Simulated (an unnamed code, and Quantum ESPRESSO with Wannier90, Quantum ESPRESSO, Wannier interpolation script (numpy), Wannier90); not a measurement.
**FeNi3 in the unnamed code and in Quantum ESPRESSO with Wannier90**

Aim: run one cell of FeNi3 through two programs and see how far the Hall conductivities agree.

Method: PBE, plane waves, spinors with spin–orbit coupling; Wannier interpolation, in the unnamed code, and Quantum ESPRESSO with Wannier90.

## 1. The structure

It takes space group Pm-3m (No. 221, cubic). Conventional cell: a = 3.545 Å, b = 3.545 Å, c = 3.545 Å, α = 90.00°, β = 90.00°, γ = 90.00°. Nearest to Fe lie 12 Ni at 2.51 Å. Nearest to Ni lie 4 Fe at 2.51 Å and 8 Ni at 2.51 Å. Farther neighbours are not listed.

The cell is taken from the Crystallography Open Database. 

## 2. Self-consistent run, the unnamed code

Anomalous and spin Hall currents need spin–orbit coupling here, so the states are spinors from the start. The run fixes the density and the energy scale for the windows of the Wannier step. With the coupling on, the direction of the moments lowers the symmetry and decides which components may be finite. A path through the zone is solved too, as a test for the model.

Starting order: parallel moments, majority spin along (0.71, 0.71, 0.00).

input.yaml reads:

```yaml
crystal:
  lattice:
    - [3.545, 0.0, 0.0]
    - [0.0, 3.545, 0.0]
    - [0.0, 0.0, 3.545]
  atoms:
    - { symbol: Fe, position: [0.0, 0.0, 0.0], spin: 2.8, spin_axis: [0.70710678, 0.70710678, 0.0] }
    - { symbol: Ni, position: [0.0, 0.5, 0.5], spin: 0.8, spin_axis: [0.70710678, 0.70710678, 0.0] }
    - { symbol: Ni, position: [0.5, 0.0, 0.5], spin: 0.8, spin_axis: [0.70710678, 0.70710678, 0.0] }
    - { symbol: Ni, position: [0.5, 0.5, 0.0], spin: 0.8, spin_axis: [0.70710678, 0.70710678, 0.0] }
kpoints:
  mp_grid: { grid: [6, 6, 6] }
  band_path:
    path:
      - [0.0, 0.0, 0.0]
      - [0.0, 0.5, 0.0]
      - [0.5, 0.5, 0.0]
      - [0.0, 0.0, 0.0]
      - [0.5, 0.5, 0.5]
      - [0.0, 0.5, 0.0]
    npoints: 15
scf:
  occupations: { method: fermi_dirac, width: 0.05 }
  n_extra_bands: 36
  max_iter: 120
hamiltonian:
  xc: pbe
  pseudopotentials: { kind: nc_fr }
magnetization:
  noncollinear: true
  spin_orbit: true
basis:
  ecutwfc: 1070.0
output:
  write_bands: true
  eigenvalues: true
checkpoint:
  write: ck
```

The run is started by

```bash
> dft run input.yaml --threads 8 --pin off --max-ram 16384MiB --backend cpu --events-out ev --progress --plain --runs-dir out
```

Numbers of over 12 decimals in the logs are rounded to 6 here.

Log:

```text
Warning: basis.ecutwfc = 1070 eV is below the records' recommended 1333.357926 eV, and the density's cutoff is lower with it unless basis.ecutrho_ratio is high enough to keep the records' density cutoff: compare with a run at a higher cutoff
scf.n_extra_bands = 36 over 70 filled bands (N_el = 70.0): the run solves 106 bands
Engine: dft, aarch64-unknown-linux-gnu
Pseudopotentials: kind: nc_fr
[...]
k-point 0: bands = [... 66 lower, 18.8877, 18.9162, 18.9431, 19.6922, 19.6936, 19.9327, 19.9529, 19.9724, ... 32 higher]
  k-point 1: bands = [... 66 lower, 18.2503, 18.5042, 18.9191, 19.1481, 19.2228, 19.3917, 19.3934, 19.5949, ... 32 higher]
  k-point 2: bands = [... 66 lower, 17.7783, 17.8934, 18.0325, 18.2279, 18.8630, 18.8656, 18.9187, 19.4002, ... 32 higher]
  k-point 51: bands = [... 66 lower, 17.9998, 18.0015, 18.0131, 18.0134, 18.0134, 18.1507, 18.6786, 18.7000, ... 32 higher]
[key lines of the parts left out:]
SCF converged after 17 iterations
Magnetization: |M| = 4.9353 μB,  M = (+3.4898, +3.4898, -0.0000) μB
Free energy (F): -17105.871970 eV
Fermi energy:    18.602319 eV
```

Wall time 2.2 min (8 threads of Arm Neoverse N1, shared host); peak memory 2.5 GiB.

Read from the output:

* Fermi energy: 18.60 eV
* magnetization: 4.935 μB

The run ends ferromagnetic, in the typed pattern.

The cutoff lies under the one recommended for these potentials, to save time; total energies need not be converged at it.

## 3. Wannier functions

Hall sums need up to millions of k-points, far too many to solve directly. Wannier functions carry the Hamiltonian from a coarse mesh to any point. States in the frozen window are kept exactly on the mesh, and the wide outer window gives the s and p orbitals states to project on.

Trial orbitals: Fe 4s, Fe 4p, Fe 3d, Ni 4s, Ni 4p and Ni 3d (72 spinor functions). The windows are counted from the Fermi energy of the run before: outer to 48.0 eV above it, frozen to 3.0 eV.

input.yaml, the sections that differ from step 2:

```yaml
kpoints:
  mp_grid: { grid: [6, 6, 6] }
checkpoint:
  read: ck
  post_process_only: true
output:
  wannier:
    kmesh: [4, 4, 4]
    projections:
      - { species: Fe, l: s, shell: 4 }
      - { species: Fe, l: p, shell: 4 }
      - { species: Fe, l: d, shell: 3 }
      - { species: Ni, l: s, shell: 4 }
      - { species: Ni, l: p, shell: 4 }
      - { species: Ni, l: d, shell: 3 }
    seedname: w
    disentanglement:
      window: [9.29, 66.6]
      frozen_window: [9.29, 21.6]
      conv_tol: 1.0e-07
      mix: 1.0
    minimise: true
    conv_tol: 1.0e-05
    max_iter: 1500
    write_tb: true
    ahc: { kmesh: [12, 12, 12], sigma_tolerance_s_per_cm: 50.0 }
# crystal, scf, hamiltonian, magnetization, basis: as in step 2
```

Log:

```text
[...]
Fe: the file doesn't list 4p, so it is added from the neutral free atom
Ni: the file doesn't list 4p, so it is added from the neutral free atom
[...]
Crystal: 4 atoms, lattice volume = 44.550 Å³
Basis set: ecut = 1070 eV, 3575 PW (Γ)
Bands: 106, of which v1, the nominal top of the filled ones, is band 70 counted from 1 (69 counted from 0)
Symmetry: 4 space group operations + 4 with time reversal
[...]
WARN: <dir> 13200 periodic images of 12190 elements of H(R) lie 4.88e-4 to 1.95e-3 Å beyond their element's nearest image, near the 9.77e-4 Å window within which an element is shared among its images; whether they share it moves the interpolated H(k) by 9.6e-2 eV (Frobenius norm, root mean square over the Brillouin zone); at the model's own mesh points H(k) does not change
[key lines of the parts left out:]
Magnetization: |M| = 4.9353 μB,  M = (+3.4898, +3.4898, +0.0000) μB
Free energy (F): -17105.871970 eV
Fermi energy:    18.602319 eV
```

It took 8.2 min on 8 threads; peak memory 4.5 GiB; 63 min of CPU time.

Numbers from this step:

```
gauge-invariant spread                         : 38.96 Å²
total spread                                   : 49.71 Å²
line searches of the spread                    : 59
subspace iterations                            : 46
mean miss of frozen states between mesh points : 0.007213 eV
```

The run warns that some states missed the solver's threshold; the test on the path below shows whether that reached the model.

## 4. Sums over the zone

The Berry curvature peaks sharply where spin–orbit coupling splits states near the Fermi energy, so the sum is repeated on finer meshes, and a temperature smooths the occupation step.

A script picks the subspace from the projections, lowers the spread by a short descent, and takes spin and orbital operators from the orthonormalised projections. Pairs of states closer than 0.02 eV are damped in the spin and orbital sums (the key broadening serves the optics alone). Meshes are rounded to multiples of the Wannier mesh, and the results are averaged over the point group, which imposes its zeros and equalities. The tops of the windows are set anew from the energies on the Wannier mesh. Vectors are given as (σ_yz, σ_zx, σ_xy). The axis is that of the majority spin, which the programs print as a positive magnetization (up less down electrons); the magnetic moment of electrons points against their spin, so papers that count along it give the other sign.

berry.in reads:

```
seed = w
model = projections
fermi_energy = 18.60232
temperature = 300
threads = 8
electrons = 38
moments = 2.008 2.008 -0.000  0.499 0.499 0.000  0.499 0.499 0.000  0.499 0.499 -0.000
meshes = 16 16 16  32 32 32  52 52 52
reduce_mesh = true
outer_window = 9.29 66.21
frozen_window = 9.29 21.60
subspace_iterations = 15
spread_steps = 150
start = atomic
broadening = 0.2
plane = -0.5 -0.0 -0.5  1 0 0  0 0 1
plane_points = 61
node_window = 0.2
node_mesh = 10
tight_binding_limit = true
bands_file = bands.tsv
path = 0 0 0  0 0.5 0  0.5 0.5 0  0 0 0  0.5 0.5 0.5  0 0.5 0
check_window = 1.5
```

The run is started by

```bash
> python berry.py berry.in
```

Log:

```text
Wannier interpolation of Berry-phase quantities

 bands 168, functions 72, k-points 64 (4 4 4), neighbours 6
 states in the outer window: 113 to 135; frozen: 44 to 48
 subspace: Omega_I = 39.0153 A^2 after 15 iterations; least singular value of the projections 7.59e-02; spread descent 17 steps; share on the trial orbitals 0.9904
 total spread 63.7628 A^2
   n      centre (A)                     spread (A^2)
   1    0.0000    0.0000    0.0000     1.3843
   2    0.0000    0.0000    0.0000     1.3843
   3    0.0000    0.0000    0.0000     1.5633
   4    0.0000    0.0000    0.0000     1.5633
   5    0.0000    0.0000    0.0000     1.5633
   6    0.0000    0.0000    0.0000     1.5633
[...]
sums are averaged over 8 operations of the point group (4 with time reversal)
 Fermi level of the model for 38 electrons at 300 K: 18.6120 eV (+10 meV from the typed one)

 bands on the path within 1.5 eV of the Fermi level: miss against the run's own, r.m.s. 6.2 meV, largest 50 meV (2680 levels)
 model ready after 54 s

 anomalous Hall conductivity at the Fermi level (S/cm)
   mesh            T = 0: yz          zx          xy    |  T: yz          zx          xy       seconds   points summed
   16   16   16         13.3        13.3         0.0  |        33.4        33.4         0.0      15.3      4096
   32   32   32        -99.9       -99.9         0.0  |       207.4       207.4         0.0      26.9      6720
   52   52   52        152.4       152.4         0.0  |       159.2       159.2         0.0      82.7     21952
 mesh 16 16 16: spin Hall z:xy x:yz y:zx    1413.8     773.1     646.6; orbital    1373.3    1331.3    1306.2; Nernst  -0.183  -0.183   0.000
 mesh 32 32 32: spin Hall z:xy x:yz y:zx    2023.0     960.6     984.9; orbital    1365.3    1301.5    1298.9; Nernst  -1.375  -1.375   0.000
 mesh 52 52 52: spin Hall z:xy x:yz y:zx    1628.8     817.8     845.5; orbital    1353.5    1294.7    1303.9; Nernst  -0.341  -0.341   0.000
 without the off-diagonal position elements, mesh 32 32 32, at T:       210.2       210.2         0.0
 largest part removed by the averaging on the shifted mesh 16 16 16 (noise of model and mesh): ahc 1, shc 289, ohc 52

 at the Fermi level, T = 300 K: states below 38.000, density of states 3.407 /eV a cell
 anomalous Nernst conductivity yz zx xy (A/(m K)):    -0.341    -0.341     0.000
 plasma energies xx yy zz (eV):    5.608    5.608    5.622
 spin moment of the model (muB):    3.505    3.505    0.000
 orbital moment about the atoms (muB):   0.1385   0.1385   0.0000
 spin Hall conductivity ((hbar/e) S/cm); rows current, columns field
   x         0.0        0.0      609.4
             0.0        0.0      817.8
          -621.7     -845.5        0.0
   y         0.0        0.0     -817.8
             0.0        0.0     -609.4
           845.5      621.7        0.0
   z        16.5     1628.8        0.0
         -1628.8      -16.5        0.0
             0.0        0.0        0.0
 orbital (atom-centred) Hall conductivity ((hbar/e) S/cm); rows current, columns field
   x         0.0        0.0        1.6
             0.0        0.0     1294.7
           -46.8    -1303.9        0.0
   y         0.0        0.0    -1294.7
             0.0        0.0       -1.6
          1303.9       46.8        0.0
   z       -20.6     1353.5        0.0
         -1353.5       20.6        0.0
             0.0        0.0        0.0
[...]
curvature map on 61 x 61 points: largest |Omega| x y z (A^2)     1182.9       99.3      791.9

 touching points of neighbouring bands within 0.2 eV: 24 found (73 s; the search isn't exhaustive)
    k (fractional)              lower band  E-EF (eV)  Chern number
   0.0248  -0.0248  -0.0795       35       0.095 line or unresolved
   0.0170   0.1125   0.0000       35      -0.032       -1
   0.1125   0.0170   0.0000       35      -0.032       -1
  -0.4852  -0.4852   0.5000       41       0.088       +1
   0.0153  -0.0153   0.0950       35       0.042 line or unresolved
   0.0736  -0.0736   0.0379       35      -0.007 line or unresolved
  -0.0736   0.0736   0.0379       35      -0.007 line or unresolved
  -0.0710  -0.0710  -0.5000       39       0.005 line or unresolved
  -0.4025  -0.4022   0.4482       38       0.082 line or unresolved
  -0.4289  -0.5000   0.2366       38      -0.071 line or unresolved
  -0.5000  -0.4289   0.2366       38      -0.071 line or unresolved
  -0.5000  -0.4289  -0.2366       38      -0.071 line or unresolved
  -0.4289  -0.5000  -0.2366       38      -0.071 line or unresolved
  -0.3922  -0.5000   0.0000       38      -0.091 line or unresolved
  -0.5000  -0.3922   0.0000       38      -0.091 line or unresolved
   0.4977   0.4977   0.3980       38      -0.107 line or unresolved
   0.3864  -0.4991   0.4985       38      -0.050 line or unresolved
  -0.4991   0.3864   0.4985       38      -0.050 line or unresolved
   0.5000   0.4289  -0.2366       38      -0.071 line or unresolved
   0.4289   0.5000  -0.2366       38      -0.071 line or unresolved
   0.0268  -0.0268  -0.4532       39      -0.023 line or unresolved
  -0.0268   0.0268  -0.4532       39      -0.023 line or unresolved
  -0.4973   0.3756   0.4963       38      -0.004       -1
   0.3756  -0.4973   0.4963       38      -0.004       -1

 done after 309 s
```

Elapsed: 5.2 min, on 8 threads; peak memory 0.96 GiB.

The model follows the run's bands within 1.5 eV of the Fermi energy to 6.2 meV r.m.s. and 50 meV at worst, inside the 50 and 400 meV that were set as limits.

On the meshes from coarse to fine the Hall conductivity along the spin axis at 300 K reads 47, 293 and 225 S/cm. The last step changes it by about 30 %, so the sum is not converged.

T = 300 K, mesh [52, 52, 52]. Anomalous Hall conductivity, yz = zx against shift of the Fermi energy, zero at the neutral filling:

| shift of the Fermi energy (eV) | anomalous Hall conductivity, yz = zx (S/cm) |
| --- | --- |
| -1.50 | -561 |
| -1.40 | -310 |
| -1.35 | 144 |
| -1.25 | -98.5 |
| -1.20 | -499 |
| -1.10 | -1515 |
| -1.00 | -2168 |
| -0.95 | -1913 |
| -0.85 | -1002 |
| -0.75 | 13.9 |
| -0.70 | 22.6 |
| -0.60 | -525 |
| -0.55 | -483 |
| -0.45 | -95.8 |
| -0.35 | -269 |
| -0.30 | -206 |
| -0.20 | -120 |
| -0.10 | -61.4 |
| -0.05 | 123 |
| 0.00 | 159 |
| 0.05 | 216 |
| 0.10 | 254 |
| 0.20 | 551 |
| 0.30 | -404 |
| 0.35 | -367 |
| 0.45 | -107 |
| 0.55 | 1504 |
| 0.60 | 367 |
| 0.70 | 129 |
| 0.75 | 323 |
| 0.85 | 282 |
| 0.95 | 44.9 |
| 1.00 | 23.8 |
| 1.10 | 81.2 |
| 1.20 | 246 |
| 1.25 | 243 |
| 1.35 | 175 |
| 1.40 | 110 |
| 1.50 | 108 |

## 5. The state with spin–orbit coupling, Quantum ESPRESSO

The second program starts from the same cell and the same pattern of moments (typed as fractions of the valence charge, somewhat larger).

Starting order: parallel moments, majority spin along (0.71, 0.71, 0.00).

scf.in reads:

```
&control
  calculation = 'scf', prefix = 'w', outdir = './tmp', pseudo_dir = './pseudo'
/
&system
  ibrav = 0, nat = 4, ntyp = 2
  ecutwfc = 83
  occupations = 'smearing', smearing = 'fd', degauss = 0.003675
  nbnd = 107
  noncolin = .true., lspinorb = .true.
  starting_magnetization(1) = 0.263, angle1(1) = 90.0000, angle2(1) = 45.0000
  starting_magnetization(2) = 0.067, angle1(2) = 90.0000, angle2(2) = 45.0000
/
&electrons
  conv_thr = 1e-09, mixing_beta = 0.4, mixing_mode = 'plain', electron_maxstep = 100
/
CELL_PARAMETERS angstrom
 3.54500000 0.00000000 0.00000000
 0.00000000 3.54500000 0.00000000
 0.00000000 0.00000000 3.54500000
ATOMIC_SPECIES
 Fe 1.0 Fe.upf
 Ni 1.0 Ni.upf
ATOMIC_POSITIONS crystal
 Fe 0.00000000 0.00000000 0.00000000
 Ni 0.00000000 0.50000000 0.50000000
 Ni 0.50000000 0.00000000 0.50000000
 Ni 0.50000000 0.50000000 0.00000000
K_POINTS automatic
 6 6 6 0 0 0
```

The run is started by

```bash
> OMP_NUM_THREADS=1 mpirun -n 8 pw.x -nk 8 -in scf.in > scf.out
```

Log:

```text
[excerpt: banner, timings and solver notes left out]
Program PWSCF v.7.5 starts
     bravais-lattice index     =            0
     lattice parameter (alat)  =       6.6991  a.u.
     unit-cell volume          =     300.6390 (a.u.)^3
     number of atoms/cell      =            4
     number of atomic types    =            2
     number of electrons       =        70.00
     number of Kohn-Sham states=          107
[...]
Called by *egterg:
     Called by h_psi:
     General routines
     Parallel routines
=------------------------------------------------------------------------------=
   JOB DONE.
=------------------------------------------------------------------------------=
=------------------------------------------------------------------------------=
   JOB DONE.
=------------------------------------------------------------------------------=
[key lines of the parts left out:]
total magnetization       =     3.49     3.49    -0.00 Bohr mag/cell
!    total energy              =   -1257.27693110 Ry
the Fermi energy is    18.6023 ev
convergence has been achieved in  14 iterations
```

Hardware: 8 MPI ranks.

Numbers from this step:

```yaml
fermi_energy: 18.60 eV
magnetization: 3.49, 3.49, 0 μB
absolute_magnetization: 5.49 μB
```

The run ends ferromagnetic, in the typed pattern.

## 6. Non-self-consistent run

This interface needs every point of a uniform mesh, without symmetry, and many empty states for the outer window.

nscf.in reads:

```
&control
  calculation = 'nscf', prefix = 'w', outdir = './tmp', pseudo_dir = './pseudo', verbosity = 'low'
/
&system
  ibrav = 0, nat = 4, ntyp = 2
  ecutwfc = 83
  occupations = 'smearing', smearing = 'fd', degauss = 0.003675
  nbnd = 178
  noncolin = .true., lspinorb = .true.
  starting_magnetization(1) = 0.263, angle1(1) = 90.0000, angle2(1) = 45.0000
  starting_magnetization(2) = 0.067, angle1(2) = 90.0000, angle2(2) = 45.0000
  nosym = .true., noinv = .true.
/
&electrons
  conv_thr = 1e-09, mixing_beta = 0.4, mixing_mode = 'plain', electron_maxstep = 100, diago_full_acc = .true.
/
CELL_PARAMETERS angstrom
 3.54500000 0.00000000 0.00000000
 0.00000000 3.54500000 0.00000000
 0.00000000 0.00000000 3.54500000
ATOMIC_SPECIES
 Fe 1.0 Fe.upf
 Ni 1.0 Ni.upf
ATOMIC_POSITIONS crystal
 Fe 0.00000000 0.00000000 0.00000000
 Ni 0.00000000 0.50000000 0.50000000
 Ni 0.50000000 0.00000000 0.50000000
 Ni 0.50000000 0.50000000 0.00000000
K_POINTS crystal
64
 0.0000000000 0.0000000000 0.0000000000 0.01562500
 0.0000000000 0.0000000000 0.2500000000 0.01562500
 0.0000000000 0.0000000000 0.5000000000 0.01562500
 ... (the rest of the uniform mesh)
```

The run is started by

```bash
> OMP_NUM_THREADS=1 mpirun -n 8 pw.x -nk 8 -in nscf.in > nscf.out
```

Log:

```text
[excerpt: banner, timings and solver notes left out]
[banner, memory and clock lines left out]
     bravais-lattice index     =            0
     lattice parameter (alat)  =       6.6991  a.u.
     unit-cell volume          =     300.6390 (a.u.)^3
     number of atoms/cell      =            4
     number of atomic types    =            2
     number of electrons       =        70.00
     number of Kohn-Sham states=          178
     kinetic-energy cutoff     =      83.0000  Ry
     charge density cutoff     =     332.0000  Ry
[...]
61.0120  61.0125  61.6058  62.0595  64.7659  64.7723  64.8415  65.0190
    65.3964  65.4222  65.6551  65.7106  66.3147  66.6547  66.7305  66.7458
    66.8894  66.9289  68.8536  68.8573  69.1101  69.1165  69.2229  69.2245
    70.1336  70.2016  70.4074  70.4808  73.0043  73.0399  73.0400  73.2144
    73.2154  73.3658
     the Fermi energy is    18.6046 ev
     (compare with:    18.6023 eV, computed in scf)
     XML data file, pseudopotentials, collected wavefunctions
```

## 7. Overlaps, projections and spin matrices

Overlaps between neighbouring points give spreads and the position operator; the spin matrices serve the spin current.

pw2wan.in reads:

```
&inputpp
  outdir = './tmp', prefix = 'w', seedname = 'w'
  write_mmn = .true., write_amn = .true., write_spn = .true., spn_formatted = .true.
/
```

The run is started by

```bash
> OMP_NUM_THREADS=1 mpirun -n 8 pw2wannier90.x -in pw2wan.in > pw2wannier90.out
```

Log:

```text
[excerpt: banner, timings and solver notes left out]
[banner, memory and clock lines left out]
     Reading nscf_save data
     ./tmp/w.save/
     IMPORTANT: XC functional enforced from input :
     Exchange-correlation= PBE
                           (   1   4   3   4   0   0   0)
     Any further DFT definition will be discarded
     Please, verify this is what you really want
     Reading collected, re-writing distributed wavefunctions
      Spin CASE ( non-collinear )
  Wannier mode is: standalone
  -----------------
  *** Reading nnkp
  -----------------
[...]
0.000000    0.000000    0.000000  1  1  1    1.000000
[... cut ...]
  *** Compute  A projections
  Number of local k points =       64
  AMN calculated
  ---------------
  *** Compute  M
  ---------------
  Number of local k points =       64
  MMN calculated
  ------------------
  *** Compute  Spin
  ------------------
  Number of local k points =       64
  SPIN calculated
  *** Orbital terms are not computed
  *** SHC terms are not computed
  ----------------
  *** Write bands
  ----------------
  *** Plot info is not printed
  *** Parity info is not printed
  ------------
  *** Stop pp
  ------------
     Internal routines:
     Internal routines:
```

(Part 1 of 2 ends here.)

[Logs and program files are shortened in this print: banners, set-up blocks, solver, clock and traceback lines can be left out without a mark of their own.]

[Logs are printed without paths, hosts, clocks, repeated set-up lines and the standing remarks that a program may print on its own settings, such as how far it seeks lower states.]

[Hosts, paths, dates, database ids (printed as entryN), source tags and the programs' standing remarks are cut or masked in the printed files.]

[Where a cell is said to come from a database of computed structures, the database is the Materials Project.]

[Lattice constants of own cells that a recipe calls measured were typed without a cited source.]
